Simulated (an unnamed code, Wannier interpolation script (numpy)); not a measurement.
# MnHg: cost and accuracy of the Hall conductivities, part 2 of 3

Aim: repeat the whole chain for MnHg with tighter settings, and see what each step buys.

unnamed code; PBE, plane waves, spinors with spin–orbit coupling; Wannier interpolation.

So far. Step 4 (Sums over the zone): On the meshes from coarse to fine the spin Hall component z:xy at 300 K reads 88, 122 and 113 (hbar/e) S/cm. The last step changes it by about 8 %.

**5. Self-consistent run, the unnamed code**

Level of this step: PBE plane-wave DFT on spinors with spin-orbit coupling, norm-conserving fully relativistic potentials (unnamed code).

The chain is run anew with the cutoff, the self-consistent mesh and the top of the frozen window raised together, so their effects aren't told apart.

Starting order: parallel moments, majority spin along (0.00, 0.00, 1.00).

input.yaml

```yaml
crystal:
  lattice:
    - [3.288, 0.0, 0.0]
    - [0.0, 3.288, 0.0]
    - [0.0, 0.0, 3.313]
  atoms:
    - { symbol: Mn, position: [0.5, 0.5, 0.5], spin: 3.5, spin_axis: [0.0, 0.0, 1.0] }
    - { symbol: Hg, position: [0.0, 0.0, 0.0] }
kpoints:
  mp_grid: { grid: [6, 6, 6] }
  band_path:
    path:
      - [0.0, 0.0, 0.0]
      - [0.0, 0.5, 0.0]
      - [0.5, 0.5, 0.0]
      - [0.0, 0.0, 0.0]
      - [0.0, 0.0, 0.5]
      - [0.0, 0.5, 0.5]
    npoints: 15
scf:
  occupations: { method: fermi_dirac, width: 0.05 }
  n_extra_bands: 19
  max_iter: 120
hamiltonian:
  xc: pbe
  pseudopotentials: { kind: nc_fr }
magnetization:
  noncollinear: true
  spin_orbit: true
basis:
  ecutwfc: 1040.0
output:
  write_bands: true
  eigenvalues: true
checkpoint:
  write: ck
```

Started as:

```
dft run input.yaml --threads 2 --pin off --max-ram 5120MiB --backend cpu --events-out ev --progress --plain --runs-dir out
```

Numbers of over 12 decimals in the logs are rounded to 6 here.

The program printed:

```text
[...]
Crystal: 2 atoms, lattice volume = 35.817 Å³
Basis set: ecut = 1040 eV, 2761 PW (Γ)
Bands: 54, of which v1, the nominal top of the filled ones, is band 35 counted from 1 (34 counted from 0)
Symmetry: 8 space group operations + 8 with time reversal
[...]
k-points: 40 of 216 (time reversal used)
[...]
k-point 0: bands = [... 31 lower, 14.4161, 14.4612, 17.0053, 17.0337, 18.1574, 18.2095, 18.2302, 20.5929, ... 15 higher]
  k-point 1: bands = [... 31 lower, 14.2529, 14.3588, 16.7669, 16.9072, 17.7087, 17.8760, 18.1572, 18.7597, ... 15 higher]
  k-point 2: bands = [... 31 lower, 13.8943, 14.2387, 14.6912, 15.7187, 16.7001, 17.2281, 17.3667, 18.0489, ... 15 higher]
  k-point 39: bands = [... 31 lower, 14.7413, 14.9731, 15.2176, 17.0501, 17.1716, 18.6517, 18.6588, 20.1254, ... 15 higher]
[key lines of the parts left out:]
SCF converged after 11 iterations
Magnetization: |M| = 3.9757 μB,  M = (+0.0000, +0.0000, +3.9757) μB
Free energy (F): -7503.406643 eV
Fermi energy:    16.705867 eV
```

Elapsed: 78 s, on 2 threads of Arm Neoverse V1, shared host; peak memory 0.75 GiB; 2.6 min of CPU time.

Numbers from this step:

```yaml
fermi_energy: 16.71 eV
magnetization: 3.976 μB
```

The run ends ferromagnetic, in the typed pattern.

Against the run before, the free energy moves by -264 meV an atom.

**6. The Wannier set**

The Wannier step is made anew for this run.

Trial orbitals: Mn 4s, Mn 4p, Mn 3d, Hg 6s, Hg 6p and Hg 5d (36 spinor functions). The windows are counted from the Fermi energy of the run before: outer to 36.4 eV above it, frozen to 3.0 eV.

input.yaml, the sections that differ from step 5:

```yaml
kpoints:
  mp_grid: { grid: [6, 6, 6] }
checkpoint:
  read: ck
  post_process_only: true
output:
  wannier:
    kmesh: [4, 4, 4]
    projections:
      - { species: Mn, l: s, shell: 4 }
      - { species: Mn, l: p, shell: 4 }
      - { species: Mn, l: d, shell: 3 }
      - { species: Hg, l: s, shell: 6 }
      - { species: Hg, l: p, shell: 6 }
      - { species: Hg, l: d, shell: 5 }
    seedname: w
    disentanglement:
      window: [6.7, 53.05]
      frozen_window: [6.7, 19.71]
      conv_tol: 1.0e-07
      mix: 1.0
    minimise: true
    conv_tol: 1.0e-05
    max_iter: 1500
    write_tb: true
    ahc: { kmesh: [16, 16, 16], sigma_tolerance_s_per_cm: 50.0 }
# crystal, scf, hamiltonian, magnetization, basis: as in step 5
```

The program printed:

```text
[...]
Mn: the file doesn't list 4p, so it is added from the neutral free atom
Hg: the file doesn't list 6p, so it is added from the neutral free atom
[...]
Crystal: 2 atoms, lattice volume = 35.817 Å³
Basis set: ecut = 1040 eV, 2761 PW (Γ)
Bands: 54, of which v1, the nominal top of the filled ones, is band 35 counted from 1 (34 counted from 0)
Symmetry: 8 space group operations + 8 with time reversal
[...]
k-point 0: bands = [... 31 lower, 14.4161, 14.4612, 17.0053, 17.0337, 18.1574, 18.2095, 18.2302, 20.5929, ... 15 higher]
  k-point 1: bands = [... 31 lower, 14.2529, 14.3588, 16.7669, 16.9072, 17.7087, 17.8760, 18.1572, 18.7597, ... 15 higher]
  k-point 2: bands = [... 31 lower, 13.8943, 14.2387, 14.6912, 15.7187, 16.7001, 17.2281, 17.3667, 18.0489, ... 15 higher]
  k-point 39: bands = [... 31 lower, 14.7413, 14.9731, 15.2176, 17.0501, 17.1716, 18.6517, 18.6588, 20.1254, ... 15 higher]
[...]
[key lines of the parts left out:]
Magnetization: |M| = 3.9757 μB,  M = (-0.0000, +0.0000, +3.9757) μB
Free energy (F): -7503.406643 eV
Fermi energy:    16.705867 eV
```

The job ended after 3.8 min (2 threads; peak memory 1.1 GiB; 7.6 min of CPU time).

Numbers from this step:

```yaml
gauge_invariant_spread: 25.53 Å²
total_spread: 31.56 Å²
line_searches_of_the_spread: 37
subspace_iterations: 38
mean_miss_of_frozen_states_between_mesh_points: 0.01250 eV
```

The run warns that some states missed the solver's threshold; the test on the path below shows whether that reached the model.

**7. Berry-phase sums**

The script again builds its own model from the overlaps and sums it.

berry.in

```
seed = w
model = projections
fermi_energy = 16.70587
temperature = 300
threads = 2
electrons = 19
moments = -0.000 0.000 3.617  0.000 -0.000 0.020
meshes = 16 16 16  36 36 36  56 56 56
reduce_mesh = true
outer_window = 6.7 52.88
frozen_window = 6.7 19.71
subspace_iterations = 15
spread_steps = 150
start = atomic
l_leaves_out = 2 5  # p shells of the metals
broadening = 0.2
plane = -0.5 -0.5 -0.0  1 0 0  0 1 0
plane_points = 61
node_window = 0.2
node_mesh = 14
tight_binding_limit = true
bands_file = bands.tsv
path = 0 0 0  0 0.5 0  0.5 0.5 0  0 0 0  0 0 0.5  0 0.5 0.5
check_window = 1.5
```

Started as:

```
python berry.py berry.in
```

The program printed:

```text
Wannier interpolation of Berry-phase quantities

 bands 92, functions 36, k-points 64 (4 4 4), neighbours 6
 states in the outer window: 66 to 75; frozen: 22 to 26
 subspace: Omega_I = 25.4857 A^2 after 15 iterations; least singular value of the projections 1.17e-01; spread descent 55 steps; share on the trial orbitals 0.9876
 total spread 41.5168 A^2
   n      centre (A)                     spread (A^2)
   1    1.6434    1.6454    1.6569     1.7146
   2    1.6424    1.6441    1.6566     1.5613
   3    1.6440    1.6440    1.6560     1.7863
   4    1.6440    1.6440    1.6562     1.9187
   5    1.6448    1.6440    1.6565     1.7941
   6    1.6459    1.6440    1.6565     1.9051
[...]
sums are averaged over 16 operations of the point group (8 with time reversal)
 Fermi level of the model for 19 electrons at 300 K: 16.6522 eV (-54 meV from the typed one)

 bands on the path within 1.5 eV of the Fermi level: miss against the run's own, r.m.s. 14.5 meV, largest 89 meV (689 levels)
 model ready after 15 s

 anomalous Hall conductivity at the Fermi level (S/cm)
   mesh            T = 0: yz          zx          xy    |  T: yz          zx          xy       seconds   points summed
   16   16   16          0.0         0.0       -72.4  |         0.0         0.0       -74.2       7.5      4096
   36   36   36          0.0         0.0       -11.7  |         0.0         0.0       -26.6       9.7      4800
   56   56   56          0.0         0.0         5.1  |         0.0         0.0       -32.5      29.9     18432
 mesh 16 16 16: spin Hall z:xy x:yz y:zx      61.8     -29.4     -85.8; orbital    1075.1    1072.1    1110.8; Nernst   0.000   0.000  -0.414
 mesh 36 36 36: spin Hall z:xy x:yz y:zx      97.8     -19.4     -63.4; orbital    1092.3    1064.2    1106.6; Nernst   0.000   0.000   0.239
 mesh 56 56 56: spin Hall z:xy x:yz y:zx      88.7     -21.5     -60.4; orbital    1094.0    1066.5    1110.4; Nernst   0.000   0.000  -0.265
 without the off-diagonal position elements, mesh 36 36 36, at T:         0.0         0.0       -12.0
 largest part removed by the averaging on the shifted mesh 16 16 16 (noise of model and mesh): ahc 6, shc 71, ohc 17

 at the Fermi level, T = 300 K: states below 19.001, density of states 1.325 /eV a cell
 anomalous Nernst conductivity yz zx xy (A/(m K)):     0.000     0.000    -0.265
 plasma energies xx yy zz (eV):    5.970    5.970    5.764
 spin moment of the model (muB):    0.000    0.000    3.981
 orbital moment about the atoms (muB):   0.0000   0.0000   0.0104
 spin Hall conductivity ((hbar/e) S/cm); rows current, columns field
   x         0.0        0.0        0.0
             0.0        0.0      -21.5
             0.0       60.4        0.0
   y         0.0        0.0       21.5
             0.0        0.0        0.0
           -60.4        0.0        0.0
   z         0.0       88.7        0.0
           -88.7        0.0        0.0
             0.0        0.0        0.0
 orbital (atom-centred) Hall conductivity ((hbar/e) S/cm); rows current, columns field
   x         0.0        0.0        0.0
             0.0        0.0     1066.5
             0.0    -1110.4        0.0
   y         0.0        0.0    -1066.5
             0.0        0.0        0.0
          1110.4        0.0        0.0
   z         0.0     1094.0        0.0
         -1094.0        0.0        0.0
             0.0        0.0        0.0
[...]
curvature map on 61 x 61 points: largest |Omega| x y z (A^2)        0.0        0.0        7.0

 touching points of neighbouring bands within 0.2 eV: 21 found (5 s; the search isn't exhaustive)
    k (fractional)              lower band  E-EF (eV)  Chern number
  -0.0591  -0.2746   0.0000       19       0.159 line or unresolved
  -0.2745  -0.0584   0.0000       19       0.158 line or unresolved
   0.0832  -0.2776   0.0000       19       0.170 line or unresolved
  -0.2776   0.0832   0.0000       19       0.170 line or unresolved
   0.1616   0.2966   0.0000       19       0.171 line or unresolved
   0.2966   0.1616   0.0000       19       0.171 line or unresolved
  -0.2719   0.0146   0.0000       19       0.145 line or unresolved
   0.0139  -0.2719   0.0000       19       0.145 line or unresolved
  -0.2717   0.0032   0.0000       19       0.144 line or unresolved
   0.0032  -0.2717   0.0000       19       0.144 line or unresolved
   0.2778  -0.0851   0.0000       19       0.171 line or unresolved
  -0.0851   0.2779   0.0000       19       0.171 line or unresolved
   0.0000   0.0000  -0.2628       19       0.135       -1
   0.3042  -0.1808   0.0000       19       0.142 line or unresolved
  -0.1808   0.3042   0.0000       19       0.142 line or unresolved
   0.2720   0.0191   0.0000       19       0.146 line or unresolved
   0.0190   0.2720   0.0000       19       0.146 line or unresolved
   0.2035  -0.3150   0.0000       19       0.081 line or unresolved
  -0.3150   0.2035   0.0000       19       0.081 line or unresolved
  -0.0776   0.2768   0.0000       19       0.167 line or unresolved
   0.2768  -0.0776   0.0000       19       0.167 line or unresolved

 done after 75 s
```

Run time: 76 s. Hardware: 2 threads; peak memory 0.33 GiB.

Counting electrons on the dense mesh moves the Fermi energy by -54 meV from the typed one; the mesh and smearing of the self-consistent run and the miss of the model all enter. All sums of the script use the moved value.

The model follows the run's bands within 1.5 eV of the Fermi energy to 14 meV r.m.s. and 89 meV at worst, inside the 50 and 400 meV that were set as limits.

On the meshes from coarse to fine the Hall conductivity along the spin axis at 300 K reads -74, -27 and -33 S/cm. The last step changes it by about 18 %, so the sum is not converged.

On the meshes from coarse to fine the spin Hall component z:xy at 300 K reads 62, 98 and 89 (hbar/e) S/cm. The last step changes it by about 10 %, so the sum is not converged.

**8. SCF on spinors, the unnamed code**

The chain is run anew with the cutoff, the self-consistent mesh, the Wannier mesh and the top of the frozen window raised together, so their effects aren't told apart.

Starting order: parallel moments, majority spin along (0.00, 0.00, 1.00).

input.yaml, the sections that differ from step 6:

```yaml
kpoints:
  mp_grid: { grid: [8, 8, 8] }
  band_path:
    path:
      - [0.0, 0.0, 0.0]
      - [0.0, 0.5, 0.0]
      - [0.5, 0.5, 0.0]
      - [0.0, 0.0, 0.0]
      - [0.0, 0.0, 0.5]
      - [0.0, 0.5, 0.5]
    npoints: 15
basis:
  ecutwfc: 1310.0
output:
  write_bands: true
  eigenvalues: true
checkpoint:
  write: ck
# crystal, scf, hamiltonian, magnetization: as in step 6
```

Started as:

```
dft run input.yaml --threads 2 --pin off --max-ram 5120MiB --backend cpu --events-out ev --progress --plain --runs-dir out
```

The program printed:

```text
[...]
Crystal: 2 atoms, lattice volume = 35.817 Å³
Basis set: ecut = 1310 eV, 3887 PW (Γ)
Bands: 54, of which v1, the nominal top of the filled ones, is band 35 counted from 1 (34 counted from 0)
Symmetry: 8 space group operations + 8 with time reversal
[...]
k-points: 75 of 512 (time reversal used)
Projection manifold: j_resolved (fully-relativistic pseudo-atomic orbitals)
[...]
k-point 0: bands = [... 31 lower, 14.4543, 14.4973, 17.0233, 17.0411, 18.1503, 18.1986, 18.2231, 20.5974, ... 15 higher]
  k-point 1: bands = [... 31 lower, 14.3700, 14.4209, 16.9285, 16.9644, 17.8695, 18.0005, 18.1678, 19.5491, ... 15 higher]
  k-point 2: bands = [... 31 lower, 14.0983, 14.3394, 15.9901, 16.8192, 17.0117, 17.5321, 17.5881, 18.0936, ... 15 higher]
  k-point 74: bands = [... 31 lower, 14.7341, 14.9640, 15.2094, 17.0381, 17.1768, 18.6612, 18.6803, 20.1399, ... 15 higher]
[key lines of the parts left out:]
SCF converged after 11 iterations
Magnetization: |M| = 3.9136 μB,  M = (+0.0000, -0.0000, +3.9136) μB
Free energy (F): -7503.509448 eV
Fermi energy:    16.627458 eV
```

The job ended after 2.4 min (2 threads; peak memory 1.2 GiB).

Read from the output:

```
Fermi energy  : 16.63 eV
magnetization : 3.914 μB
```

The run ends ferromagnetic, in the typed pattern.

Against the run before, the free energy moves by -51 meV an atom.

**9. Overlaps and projections**

The Wannier step is made anew for this run.

Trial orbitals: Mn 4s, Mn 4p, Mn 3d, Hg 6s, Hg 6p and Hg 5d (36 spinor functions). The windows are counted from the Fermi energy of the run before: outer to 36.4 eV above it, frozen to 4.0 eV.

input.yaml, the sections that differ from step 8:

```yaml
kpoints:
  mp_grid: { grid: [8, 8, 8] }
checkpoint:
  read: ck
  post_process_only: true
output:
  wannier:
    kmesh: [5, 5, 5]
    projections:
      - { species: Mn, l: s, shell: 4 }
      - { species: Mn, l: p, shell: 4 }
      - { species: Mn, l: d, shell: 3 }
      - { species: Hg, l: s, shell: 6 }
      - { species: Hg, l: p, shell: 6 }
      - { species: Hg, l: d, shell: 5 }
    seedname: w
    disentanglement:
      window: [6.72, 52.97]
      frozen_window: [6.72, 20.63]
      conv_tol: 1.0e-07
      mix: 0.5
    minimise: true
    conv_tol: 1.0e-05
    max_iter: 1500
    write_tb: true
    ahc: { kmesh: [15, 15, 15], sigma_tolerance_s_per_cm: 50.0 }
# crystal, scf, hamiltonian, magnetization, basis: as in step 8
```

The program printed:

```text
Mn: the file doesn't list 4p, so it is added from the neutral free atom
Hg: the file doesn't list 6p, so it is added from the neutral free atom
[...]
Crystal: 2 atoms, lattice volume = 35.817 Å³
Basis set: ecut = 1310 eV, 3887 PW (Γ)
Bands: 54, of which v1, the nominal top of the filled ones, is band 35 counted from 1 (34 counted from 0)
Symmetry: 8 space group operations + 8 with time reversal
[...]
k-point 0: bands = [... 31 lower, 14.4543, 14.4973, 17.0233, 17.0411, 18.1503, 18.1986, 18.2231, 20.5974, ... 15 higher]
  k-point 1: bands = [... 31 lower, 14.3700, 14.4209, 16.9285, 16.9644, 17.8695, 18.0005, 18.1678, 19.5491, ... 15 higher]
  k-point 2: bands = [... 31 lower, 14.0983, 14.3394, 15.9901, 16.8192, 17.0117, 17.5321, 17.5881, 18.0936, ... 15 higher]
  k-point 74: bands = [... 31 lower, 14.7341, 14.9640, 15.2094, 17.0381, 17.1768, 18.6612, 18.6803, 20.1399, ... 15 higher]
[...]
[key lines of the parts left out:]
Magnetization: |M| = 3.9136 μB,  M = (+0.0000, +0.0000, +3.9136) μB
Free energy (F): -7503.509448 eV
Fermi energy:    16.627458 eV
```

Elapsed: 5.5 min, on 2 threads; peak memory 2.5 GiB; 11 min of CPU time.

Read from the output:

```
gauge-invariant spread                         : 26.55 Å²
total spread                                   : 32.83 Å²
line searches of the spread                    : 32
subspace iterations                            : 90
mean miss of frozen states between mesh points : 0.007131 eV
```

The run warns that some states missed the solver's threshold; the test on the path below shows whether that reached the model.

[end of part 2 of 3]

[Logs and program files are shortened in this print: banners, set-up blocks, solver, clock and traceback lines can be left out without a mark of their own.]

[Logs are printed without paths, hosts, clocks, repeated set-up lines and the standing remarks that a program may print on its own settings, such as how far it seeks lower states.]

[Hosts, paths, dates, database ids (printed as entryN), source tags and the programs' standing remarks are cut or masked in the printed files.]

[Where a cell is said to come from a database of computed structures, the database is the Materials Project.]

[Lattice constants of own cells that a recipe calls measured were typed without a cited source.]
